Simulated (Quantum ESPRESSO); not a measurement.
# Collinear magnetic orders of MnCO3 with Quantum ESPRESSO

A self-consistent run ends on one state, which hangs on the start. Several orders of MnCO3 are started in Quantum ESPRESSO and their energies compared.

Calculated with Quantum ESPRESSO 7.5; PBEsol; plane waves with GBRV 1.5 PBEsol potentials, no spin-orbit coupling.

## (1) The structure

It takes space group R3c (No. 161, trigonal). Conventional cell: a = 4.778 Å, b = 4.778 Å, c = 15.508 Å, α = 90.00°, β = 90.00°, γ = 120.00°. Mn has 6 O at 2.18 to 2.19 Å nearest. Nearest to C lie 3 O at 1.29 Å. Nearest to O lie 1 C at 1.29 Å and 2 Mn at 2.18 to 2.19 Å. Farther neighbours and most contacts between anions are not listed.

As a file:

```cif
data_structure
_symmetry_space_group_name_H-M 'P 1'
_symmetry_Int_Tables_number 1
_cell_length_a 5.8591
_cell_length_b 5.8591
_cell_length_c 5.8591
_cell_angle_alpha 48.124
_cell_angle_beta 48.124
_cell_angle_gamma 48.124
_cell_volume 102.19
loop_
_atom_site_label
_atom_site_type_symbol
_atom_site_fract_x
_atom_site_fract_y
_atom_site_fract_z
_atom_site_occupancy
Mn1 Mn 0.98988 0.98988 0.98988 1
Mn2 Mn 0.48988 0.48988 0.48988 1
C3 C 0.74032 0.74032 0.74032 1
C4 C 0.24032 0.24032 0.24032 1
O5 O 0.24104 0.51014 0.96950 1
O6 O 0.96950 0.24104 0.51014 1
O7 O 0.51014 0.96950 0.24104 1
O8 O 0.46950 0.01014 0.74104 1
O9 O 0.01014 0.74104 0.46950 1
O10 O 0.74104 0.46950 0.01014 1
```

The cell comes from Materials Project 2023-11-01, a database of computed structures, and need not be the stable phase.

## (2) Run 1, typed as ferro ++

The signs are those of the starting moments on the seeded atoms, the atoms that are given a moment.

Input file pw.in:

```
&CONTROL
  calculation = 'scf'
  prefix = 'pwscf'
  outdir = './tmp'
  pseudo_dir = './pseudo'
  disk_io = 'nowf'
/
&SYSTEM
  ibrav = 0
  celldm(1) = 8
  nat = 10
  ntyp = 3
  ecutwfc = 40
  ecutrho = 280
  nbnd = 55
  occupations = 'smearing'
  smearing = 'fd'
  degauss = 0.00367493
  nspin = 2
  starting_magnetization(1) = 0.3
  starting_magnetization(2) = 0
  starting_magnetization(3) = 0
/
&ELECTRONS
  conv_thr = 2d-08
  electron_maxstep = 150
  mixing_beta = 0.3
/
ATOMIC_SPECIES
Mn     54.9380 mn_pbesol_v1.5.uspp.F.UPF
C      12.0110 c_pbesol_v1.2.uspp.F.UPF
O      15.9990 o_pbesol_v1.2.uspp.F.UPF
CELL_PARAMETERS alat
   0.5642953246049    0.3257960575594    1.2210413062477
  -0.5642953246049    0.3257960575594    1.2210413062477
   0.0000000000000   -0.6515921151189    1.2210413062477
ATOMIC_POSITIONS crystal
Mn      0.9898762800    0.9898762800    0.9898762800
Mn      0.4898762800    0.4898762800    0.4898762800
C       0.7403212100    0.7403212100    0.7403212100
C       0.2403212100    0.2403212100    0.2403212100
O       0.2410439500    0.5101445800    0.9694996900
O       0.9694996900    0.2410439500    0.5101445800
O       0.5101445800    0.9694996900    0.2410439500
O       0.4694996900    0.0101445800    0.7410439500
O       0.0101445800    0.7410439500    0.4694996900
O       0.7410439500    0.4694996900    0.0101445800
K_POINTS automatic
6 6 6 0 0 0
```

Run with:

```
$ OMP_NUM_THREADS=1 mpirun -n 4 pw.x -nk 4 -in pw.in > pw.out
```

The log of the run:

```text
Program PWSCF v.7.5 starts

     Message from routine setup:
     using ibrav=0 with symmetry is DISCOURAGED, use correct ibrav instead

     K-points division:     npool     =       4
     Subspace diagonalization in iterative solution of the eigenvalue problem:

     G-vector sticks info
     --------------------
     sticks:   dense  smooth     PW     G-vecs:    dense   smooth      PW
     Sum        2029    1159    361                54509    23535    4017

     Using Slab Decomposition

     bravais-lattice index     =            0
     lattice parameter (alat)  =       8.0000  a.u.
     unit-cell volume          =     689.6105 (a.u.)^3
     number of atoms/cell      =           10
     number of atomic types    =            3
     number of electrons       =        74.00
     number of Kohn-Sham states=           55
     kinetic-energy cutoff     =      40.0000  Ry
     charge density cutoff     =     280.0000  Ry
     scf convergence threshold =      2.0E-08
     mixing beta               =       0.3000
     number of iterations used =            8  plain     mixing
     Exchange-correlation= SLA  PW   PSX  PSC
                           (   1   4  10   8   0   0   0)

     celldm(1)=   8.000000  celldm(2)=   0.000000  celldm(3)=   0.000000
     celldm(4)=   0.000000  celldm(5)=   0.000000  celldm(6)=   0.000000

     crystal axes: (cart. coord. in units of alat)
               a(1) = (   0.564295   0.325796   1.221041 )
               a(2) = (  -0.564295   0.325796   1.221041 )
               a(3) = (   0.000000  -0.651592   1.221041 )

     reciprocal axes: (cart. coord. in units 2 pi/alat)
               b(1) = (  0.886061  0.511567  0.272991 )
               b(2) = ( -0.886061  0.511567  0.272991 )
               b(3) = (  0.000000 -1.023135  0.272991 )

     PseudoPot. # 1 for Mn read from file:
     mn_pbesol_v1.5.uspp.F.UPF
     Pseudo is Ultrasoft + core correction, Zval = 15.0
     Generated by new atomic code, or converted to UPF format
     Using radial grid of  859 points,  6 beta functions with:
                l(1) =   0
                l(2) =   0
                l(3) =   1
                l(4) =   1
                l(5) =   2
                l(6) =   2
     Q(r) pseudized with  8 coefficients,  rinner =    0.950   0.950   0.950
                                                       0.950   0.950

     PseudoPot. # 2 for C  read from file:
     c_pbesol_v1.2.uspp.F.UPF
     Pseudo is Ultrasoft + core correction, Zval =  4.0
     Generated by new atomic code, or converted to UPF format
     Using radial grid of  721 points,  4 beta functions with:
                l(1) =   0
                l(2) =   0
                l(3) =   1
                l(4) =   1
     Q(r) pseudized with  8 coefficients,  rinner =    1.100   1.100   1.100

     PseudoPot. # 3 for O  read from file:
     o_pbesol_v1.2.uspp.F.UPF
     Pseudo is Ultrasoft + core correction, Zval =  6.0
     Generated by new atomic code, or converted to UPF format
     Using radial grid of  737 points,  5 beta functions with:
                l(1) =   0
                l(2) =   0
                l(3) =   1
                l(4) =   1
                l(5) =   2
     Q(r) pseudized with  8 coefficients,  rinner =    0.900   0.900   0.900
                                                       0.900   0.900

     atomic species   valence    mass     pseudopotential
     Mn               15.00    54.93800     Mn( 1.00)
     C                 4.00    12.01100     C ( 1.00)
     O                 6.00    15.99900     O ( 1.00)

     Starting magnetic structure
     atomic species   magnetization
     Mn              0.300
     C               0.000
     O               0.000

      6 Sym. Ops. (no inversion) found ( 3 have fractional translation)

   Cartesian axes

     site n.     atom                  positions (alat units)
         1        Mn     tau(   1) = (  -0.0000000  -0.0000000   3.6260395  )
         2        Mn     tau(   2) = (   0.0000000  -0.0000000   1.7944775  )
         3        C      tau(   3) = (  -0.0000000  -0.0000000   2.7118883  )
         4        C      tau(   4) = (  -0.0000000  -0.0000000   0.8803264  )
         5        O      tau(   5) = (  -0.1518522  -0.3869841   2.1010314  )
         6        O      tau(   6) = (   0.4110642   0.0619842   2.1010314  )
         7        O      tau(   7) = (  -0.2592119   0.3249999   2.1010314  )
         8        O      tau(   8) = (   0.2592119  -0.3265922   1.4905107  )
         9        O      tau(   9) = (  -0.4124431  -0.0611880   1.4905107  )
        10        O      tau(  10) = (   0.1532312   0.3877802   1.4905107  )

     number of k points=    32  Fermi-Dirac smearing, width (Ry)=  0.0037
                       cart. coord. in units 2pi/alat
        k(    1) = (   0.0000000   0.0000000   0.0000000), wk =   0.0046296
        k(    2) = (   0.0000000  -0.1705225   0.0454985), wk =   0.0277778
        k(    3) = (   0.0000000  -0.3410450   0.0909970), wk =   0.0277778
        k(    4) = (   0.0000000   0.5115675  -0.1364955), wk =   0.0138889
        k(    5) = (  -0.1476768  -0.0852612   0.0909970), wk =   0.0277778
        [... 27 further k-points ...]

     Dense  grid:    54509 G-vectors     FFT dimensions: (  60,  60,  60)

     Smooth grid:    23535 G-vectors     FFT dimensions: (  48,  48,  48)

     Check: negative core charge=   -0.000031
     Generating pointlists ...
     new r_m :   0.2128 (alat units)  1.7028 (a.u.) for type    1
     new r_m :   0.1258 (alat units)  1.0068 (a.u.) for type    2
     new r_m :   0.1258 (alat units)  1.0068 (a.u.) for type    3

     Initial potential from superposition of free atoms

     starting charge      72.9998, renormalised to      74.0000
     Starting wfcs are   58 randomized atomic wfcs

     Self-consistent Calculation

     iteration #  1     ecut=    40.00 Ry     beta= 0.30
     Davidson diagonalization with overlap
     ethr =  1.00E-02,  avg # of iterations =  5.0

     total energy              =    -638.46908992 Ry
     estimated scf accuracy    <       1.16439142 Ry

     total magnetization       =    10.00 Bohr mag/cell
     absolute magnetization    =    10.00 Bohr mag/cell

     iteration #  2     ecut=    40.00 Ry     beta= 0.30
     Davidson diagonalization with overlap
     ethr =  1.57E-03,  avg # of iterations =  2.2

     total energy              =    -638.63773793 Ry
     estimated scf accuracy    <       0.09092601 Ry

     total magnetization       =    10.00 Bohr mag/cell
     absolute magnetization    =    10.00 Bohr mag/cell

     iteration #  3     ecut=    40.00 Ry     beta= 0.30
     Davidson diagonalization with overlap
     ethr =  1.23E-04,  avg # of iterations =  7.9

     total energy              =    -638.64911851 Ry
     estimated scf accuracy    <       0.03328143 Ry

     total magnetization       =    10.00 Bohr mag/cell
     absolute magnetization    =    10.00 Bohr mag/cell

     [... further iterations left out ...]

     iteration #  8     ecut=    40.00 Ry     beta= 0.30
     Davidson diagonalization with overlap
     ethr =  1.91E-08,  avg # of iterations =  1.5

     negative rho (up, down):  0.000E+00 5.438E-04

     total energy              =    -638.65157369 Ry
     estimated scf accuracy    <       0.00000145 Ry

     total magnetization       =    10.00 Bohr mag/cell
     absolute magnetization    =    10.00 Bohr mag/cell

     iteration #  9     ecut=    40.00 Ry     beta= 0.30
     Davidson diagonalization with overlap
     ethr =  1.96E-09,  avg # of iterations =  2.5

     negative rho (up, down):  0.000E+00 5.423E-04

     total energy              =    -638.65157443 Ry
     estimated scf accuracy    <       0.00000061 Ry

     total magnetization       =    10.00 Bohr mag/cell
     absolute magnetization    =    10.00 Bohr mag/cell

     iteration # 10     ecut=    40.00 Ry     beta= 0.30
     Davidson diagonalization with overlap
     ethr =  8.25E-10,  avg # of iterations =  2.0

     negative rho (up, down):  0.000E+00 5.417E-04

     total energy              =    -638.65157472 Ry
     estimated scf accuracy    <       0.00000003 Ry

     total magnetization       =    10.00 Bohr mag/cell
     absolute magnetization    =    10.00 Bohr mag/cell

     iteration # 11     ecut=    40.00 Ry     beta= 0.30
     Davidson diagonalization with overlap
     ethr =  4.52E-11,  avg # of iterations =  2.0

     negative rho (up, down):  0.000E+00 5.409E-04

     Magnetic moment per site  (integrated on atomic sphere of radius R)
     atom   1 (R=0.213)  charge= 12.4912  magn=  4.1883
     atom   2 (R=0.213)  charge= 12.4912  magn=  4.1883
     atom   3 (R=0.126)  charge=  1.3069  magn=  0.0224
     atom   4 (R=0.126)  charge=  1.3069  magn=  0.0224
     atom   5 (R=0.126)  charge=  3.3175  magn=  0.0463
     atom   6 (R=0.126)  charge=  3.3175  magn=  0.0463
     atom   7 (R=0.126)  charge=  3.3175  magn=  0.0463
     atom   8 (R=0.126)  charge=  3.3175  magn=  0.0463
     atom   9 (R=0.126)  charge=  3.3175  magn=  0.0463
     atom  10 (R=0.126)  charge=  3.3175  magn=  0.0463

     End of self-consistent calculation

     [... lines left out ...]
     the Fermi energy is     9.3273 ev

!    total energy              =    -638.65157485 Ry
     estimated scf accuracy    <          4.1E-09 Ry
     smearing contrib. (-TS)   =      -0.00000000 Ry
     internal energy E=F+TS    =    -638.65157485 Ry

     The total energy is F=E-TS. E is the sum of the following terms:
     one-electron contribution =    -326.17541656 Ry
     hartree contribution      =     198.31862403 Ry
     xc contribution           =    -103.59428956 Ry
     ewald contribution        =    -407.20049276 Ry

     total magnetization       =    10.00 Bohr mag/cell
     absolute magnetization    =    10.00 Bohr mag/cell

     convergence has been achieved in  11 iterations

=------------------------------------------------------------------------------=
   JOB DONE.
=------------------------------------------------------------------------------=
```

Run time: 79 s. Hardware: 4 MPI ranks of Arm Neoverse V2, shared host; peak memory 0.75 GiB; 5.2 min of CPU time.

Spin moment in the atom's sphere by atom:

| atom | spin moment in the atom's sphere (μB) |
| --- | --- |
| Mn1 | 4.19 |
| Mn2 | 4.19 |
| C3 | 0.02 |
| C4 | 0.02 |
| O5 | 0.05 |
| O6 | 0.05 |
| O7 | 0.05 |
| O8 | 0.05 |
| O9 | 0.05 |
| O10 | 0.05 |

Read from the output:

* smearing term TS: 5.52e-9 eV
* magnetization: 10 μB
* absolute magnetization: 10 μB
* final state: ferromagnetic

Spin density in the ac plane of the conventional cell at fractional y = 0.000, with atoms of Mn and C and O within 0.2 Å of it.

Values in e/Å³, 24 rows by 14 columns, each cell a mean:
```
5.1 2.2 0.4 0.1 0.0 0.0 0.0 0.0 0.0 0.0 0.0 0.2 1.1 4.0
0.4 0.2 0.1 0.0 0.0 0.1 0.0 0.0 0.0 0.0 0.0 0.0 0.1 0.3
0.0 0.0 0.0 0.0 0.0 0.1 0.0 0.0 0.0 0.0 0.0 0.0 0.0 0.0
0.0 0.0 0.0 0.0 0.0 0.0 0.0 0.0 0.0 0.0 0.0 0.0 0.0 0.0
0.0 0.0 0.0 0.0 0.0 0.0 0.0 0.0 0.0 0.0 0.0 0.0 0.0 0.0
0.0 0.0 0.0 0.0 0.0 0.0 0.0 0.0 0.0 0.0 0.1 0.0 0.0 0.0
0.0 0.0 0.0 0.0 0.0 0.0 0.0 0.0 0.0 0.1 0.1 0.0 0.0 0.0
0.0 0.0 0.0 0.0 0.0 0.0 0.0 0.0 0.0 0.0 0.0 0.0 0.0 0.0
0.0 0.0 0.0 0.0 0.0 0.0 0.0 0.0 0.0 0.0 0.0 0.0 0.0 0.0
0.0 0.0 0.0 0.0 0.0 0.0 0.0 0.0 0.0 0.0 0.0 0.0 0.0 0.0
0.2 0.1 0.0 0.0 0.0 0.1 0.0 0.0 0.0 0.0 0.0 0.0 0.1 0.2
3.7 1.6 0.3 0.1 0.0 0.0 0.0 0.0 0.0 0.0 0.0 0.2 0.8 2.9
5.1 2.2 0.4 0.1 0.0 0.0 0.0 0.0 0.0 0.0 0.0 0.2 1.1 4.0
0.4 0.2 0.1 0.0 0.0 0.0 0.0 0.0 0.1 0.0 0.0 0.0 0.1 0.3
0.0 0.0 0.0 0.0 0.0 0.0 0.0 0.0 0.1 0.1 0.0 0.0 0.0 0.0
0.0 0.0 0.0 0.0 0.0 0.0 0.0 0.0 0.0 0.0 0.0 0.0 0.0 0.0
0.0 0.0 0.0 0.0 0.0 0.0 0.0 0.0 0.0 0.0 0.0 0.0 0.0 0.0
0.0 0.0 0.0 0.0 0.1 0.0 0.0 0.0 0.0 0.0 0.0 0.0 0.0 0.0
0.0 0.0 0.0 0.1 0.1 0.0 0.0 0.0 0.0 0.0 0.0 0.0 0.0 0.0
0.0 0.0 0.0 0.0 0.0 0.0 0.0 0.0 0.0 0.0 0.0 0.0 0.0 0.0
0.0 0.0 0.0 0.0 0.0 0.0 0.0 0.0 0.0 0.0 0.0 0.0 0.0 0.0
0.0 0.0 0.0 0.0 0.0 0.0 0.0 0.0 0.0 0.0 0.0 0.0 0.0 0.0
0.2 0.1 0.0 0.0 0.0 0.0 0.0 0.0 0.1 0.1 0.0 0.0 0.1 0.2
3.7 1.6 0.4 0.1 0.0 0.0 0.0 0.0 0.0 0.0 0.0 0.1 0.8 2.9
```
Columns run along a (4.8 Å), rows up along c (15.5 Å), edges of the conventional cell, whose origin can differ from the input's. Atoms in or near the plane, at fractional coordinates: Mn at (0.00, 0.99), Mn at (0.00, 0.49), C at (0.00, 0.74), C at (0.00, 0.24), O at (0.27, 0.24), O at (0.73, 0.74).

Valence density in the ac plane of the conventional cell at fractional y = 0.000, with atoms of Mn and C and O within 0.2 Å of it. It is the smooth field of the valence electrons, not physical close to the nuclei.

Ten steps, logarithmic in the rise over the least value, from '_' (0 e/Å³) to '@' (13 e/Å³), each cell a mean:
```
@@%%==::::::....____..::**@@
==--::==**##++--..____..::--
____::==**##**--..__________
______..::--::..____________
....____________..::::::....
====--..______..==**##**++++
====--..______::==##%%##++++
::::..________..::------::::
______..::::::..____________
____..==**##++--..__________
::::::==**##**--..____....::
@@%%==::----::..______::**@@
@@%%==..______..::::::--**@@
==--..______::==****++--::==
__________..::++####++--..__
____________..::----::..____
....::::::....__________....
==++**####++::______..::--==
==++**####**--..____..::==++
::::::----::..________....::
____________....::::..______
____________::==****++::..__
::::..______::++####++--::::
@@%%==..______::----::::**@@
```
Columns run along a (4.8 Å), rows up along c (15.5 Å), edges of the conventional cell, whose origin can differ from the input's. Atoms in or near the plane, at fractional coordinates: Mn at (0.00, 0.99), Mn at (0.00, 0.49), C at (0.00, 0.74), C at (0.00, 0.24), O at (0.27, 0.24), O at (0.73, 0.74).

(Continued in part 2 of 3.)

[Logs and program files are shortened in this print: banners, set-up blocks, solver, clock and traceback lines can be left out without a mark of their own.]

[Logs are printed without paths, hosts, clocks, repeated set-up lines and the standing remarks that a program may print on its own settings, such as how far it seeks lower states.]

[Hosts, paths, dates, database ids (printed as entryN), source tags and the programs' standing remarks are cut or masked in the printed files.]

[Where a cell is said to come from a database of computed structures, the database is the Materials Project.]
